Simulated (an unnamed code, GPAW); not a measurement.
# Accuracy in the optics of KTlSO (model structure), part 2 of 2

Settings are changed, step by step, from a base run on KTlSO (model structure). The cell was made here by substitution or stacking, whether or not such a phase is known. It was built so: 1 of the 2 O atoms of the cell replaced by S in the R-3m structure of KTlO2. The cell is first relaxed with the unnamed code.

GPAW 26.7.0; DFT, revPBE, plane-wave PAW (GPAW data sets), scalar-relativistic, RPA, optical limit.

So far, electronic dielectric constant ε∞, mean over x, y and z (by symmetry where fewer were run): step 5 (dielectric function, RPA) 7.42.

### 8. Coarser mesh, 4×4×4

A change of the response mesh tests the sum over the zone.

This step: DFT, revPBE, plane-wave PAW (GPAW data sets), scalar-relativistic, bands at fixed density (GPAW 26.7.0).

nscf.py

```python
from ase.dft.bandgap import bandgap
from gpaw import GPAW, FermiDirac

calc = GPAW('gs.gpw').fixed_density(kpts={'size': (4, 4, 4), 'gamma': True}, nbands=65, convergence={'bands': 59},
                                    occupations=FermiDirac(0.001), txt='nscf.txt')
print('gap (eV)', bandgap(calc, output=None)[0])
print('direct gap (eV)', bandgap(calc, direct=True, output=None)[0])
print('top band over the Fermi level (eV)', min(calc.get_eigenvalues(kpt=k)[58] for k in range(len(calc.get_ibz_k_points()))) - calc.get_fermi_level())
calc.write('full.gpw', mode='all')
```

Launch:

```console
OMP_NUM_THREADS=1 python nscf.py
```

Numbers of over 12 decimals in the logs are rounded to 6 here.

The log of the run:

```text
Diagonalizing LCAO Hamiltonian
Converting LCAO to pw mode
convergence criteria:
- Maximum integral of absolute [eigenst]ate change: 4e-08 eV^2 / valence electron
maximum number of iterations: 150

SCF iterations
|iter     |      energy | eigst |  dens |
|iter:   1||             | +3.53 |       |
|iter:   2||             | +2.32 |       |
|iter:   3||             | +1.16 |       |
[...]
|iter:  14||             | -7.00 |       |
|iter:  15||             | -7.35 |       |
|iter:  16||             | -7.64c|       |
SCF steps: 16
  __  _  _
 | _ |_)|_||  |
 |__||  | ||/\| - 26.7.0

Versions:
  Python: 3.12.14
  ASE:    3.29.0
  Numpy:  2.5.5
  Scipy:  1.18.1
  Libxc:  7.0.0

Input parameters:
  mode=PW(ecut=450.000000),
  convergence={'bands': 59},
  gpts=array([36, 36, 36]),
  kpts=MonkhorstPack(size=(4, 4, 4), gamma=True),
  maxiter=150,
  nbands=65,
  occupations=Occupations(name='fermi-dirac', width=0.001, fixmagmom=False),
  parallel={},
  xc=XC(name='revPBE')

--- standard output ---
gap (eV) 0.267884
direct gap (eV) 0.309868
top band over the Fermi level (eV) 29.081321
```

Against step 4 (now k-mesh 4×4×4), the gap on the k-mesh stays at 0.27 eV.

### 9. Dielectric function on the coarser mesh, 4×4×4

The spectrum is a sum over the zone, so the mesh is the first thing to converge.

This step: DFT, revPBE, plane-wave PAW (GPAW data sets), scalar-relativistic, RPA, optical limit (GPAW 26.7.0).

df.py

```python
from gpaw.response.df import DielectricFunction

df = DielectricFunction('full.gpw', frequencies={'type': 'nonlinear', 'domega0': 0.03, 'omega2': 8},
                        ecut=50,
                        eta=0.2,
                        nbands=59,
                        txt='df.txt')
for direction in ['x']:
    df.get_dielectric_function(xc='RPA', direction=direction, filename=f'df_{direction}.csv')
```

Launch:

```console
OMP_NUM_THREADS=1 python df.py
```

The log of the run:

```text
Using integrator: PointIntegrator
NonLinearFrequencyDescriptor(from 0.000 to 60.499 eV, 489 points)
Nonperiodic BCs:  [False False False]
Using integrator: PointIntegrator
NonLinearFrequencyDescriptor(from 0.000 to 60.499 eV, 489 points)
Nonperiodic BCs:  [False False False]

Calculating chi0 body with:
    Ground state adapter containing:
    Number of spins: 1
    Number of kpoints: 64
    Number of irreducible kpoints: 13
    Number of completely occupied states: 17
    Number of partially occupied states: 17

    Linear response parametrization:
    q_c: [0.0, 0.0, 0.0]
[...]
Calculating chi0 optical extensions with:
    Ground state adapter containing:
    Number of spins: 1
    Number of kpoints: 64
    Number of irreducible kpoints: 13
    Number of completely occupied states: 17
    Number of partially occupied states: 17

    Linear response parametrization:
    Number of frequency points: 489
    Planewave cutoff: 50.0
    Number of bands: 59
    Number of planewaves: 67
    Broadening (eta): 0.2
Integrating chi0 head and wings.

Symmetries of q_c:
    Direct symmetries (Uq -> q): 6
    Indirect symmetries (TUq -> q): 6
In total 12 allowed symmetries.

13 groups of equivalent kpoints. 79.6875% reduction.

Integral kind: spectral function wings
```

Numbers from this step:

- electronic dielectric constant ε∞ along x: 18.16

The sum runs over mesh points 0.48 Å⁻¹ apart with no interpolation, so peaks are partly noise of the mesh; over so small a direct gap single mesh points weigh heavily, so ε∞, n and their changes from run to run can be far off.

The Im ε has structure finer than the step of the table below, so its rows give means over 1 eV, whole bins alone (the curve runs from 0 to 28.9 eV). Peaks (eV: height): base run 2.5: 4.72, 3.4: 6.53, 4.8: 7.13; dielectric function on the coarser mesh, 4×4×4 0.3: 9.46, 1.9: 5.14, 3.2: 8.61, 4.9: 9.44.

The runs together. Im ε against photon energy; means over each step:

```tsv
photon energy (eV)	base run	dielectric function on the coarser mesh, 4×4×4
1	1.54	3.68
2	3.01	3.80
3	4.98	5.75
4	5.38	6.03
5	5.88	7.30
6	3.77	3.03
7	2.95	2.87
8	2.71	2.39
9	1.84	1.92
10	1.72	1.82
11	1.31	1.35
12	1.22	1.27
13	0.958	0.913
14	0.771	0.758
15	0.720	0.761
16	0.628	0.610
17	0.613	0.611
18	0.779	0.793
19	0.665	0.662
20	0.583	0.560
21	0.510	0.513
22	0.498	0.527
23	0.506	0.499
24	0.491	0.471
25	0.541	0.526
26	0.694	0.780
27	0.657	0.601
28	0.571	0.566
```

ε∞ along x goes from 9.13 to 18.2.

### 10. Result

The runs compared:

```tsv
no.	run	electronic dielectric constant ε∞ along x
1	dielectric function, RPA	9.129
2	ALDA kernel	9.498
3	fewer bands	8.999
4	dielectric function on the coarser mesh, 4×4×4	18.16
```

### 11. What came out

```json
{"electronic dielectric constant ε∞, mean over x, y and z (by symmetry where fewer were run) (RPA)": "7.42"}
```

**Reading.** ε∞ moves most in “dielectric function on the coarser mesh, 4×4×4, E ∥ x” (+99 %), “ALDA kernel, E ∥ x” (+4 %) and “fewer bands, E ∥ x” (-1 %). On the mesh the gap is 0.27 eV and the least direct gap 0.31 eV. Across the runs of step 10 the electronic dielectric constant ε∞ along x runs from 9.00 (fewer bands) to 18.2 (dielectric function on the coarser mesh, 4×4×4). In the base spectrum excitons and phonon-assisted transitions are missing; revPBE gaps are as a rule too small, which pulls the onset down and ε∞ up, while the missing spin-orbit coupling works the other way with such heavy atoms. Spin-orbit coupling is left out although heavy atoms are present. The curves end at 29 eV, about where the summed bands run out. The cell grew by 13 % in the relaxation, which can come from the guessed start or, where layers or molecules are weakly bound, from the missing dispersion term; a larger cell lowers ε. The gap is small and seen on the mesh alone; bands may touch between the points, and no carriers' term was added. In this version of GPAW the matrix elements of the optical limit are incomplete, which can lower ε − 1 by up to a tenth where first-row anions or d states rule, and shift it by more in d metals. In the base run the sum runs over mesh points 0.24 Å⁻¹ apart with no interpolation, so peaks are partly noise of the mesh; over so small a direct gap single mesh points weigh heavily, so ε∞, n and their changes from run to run can be far off.

[Machine, clock and banner lines and Python warnings are left out of the logs.]

[Logs are printed without paths, hosts, clocks, repeated set-up lines and the standing remarks that a program may print on its own settings, such as how far it seeks lower states.]

[Hosts, paths, dates, database ids (printed as entryN), source tags and the programs' standing remarks are cut or masked in the printed files.]
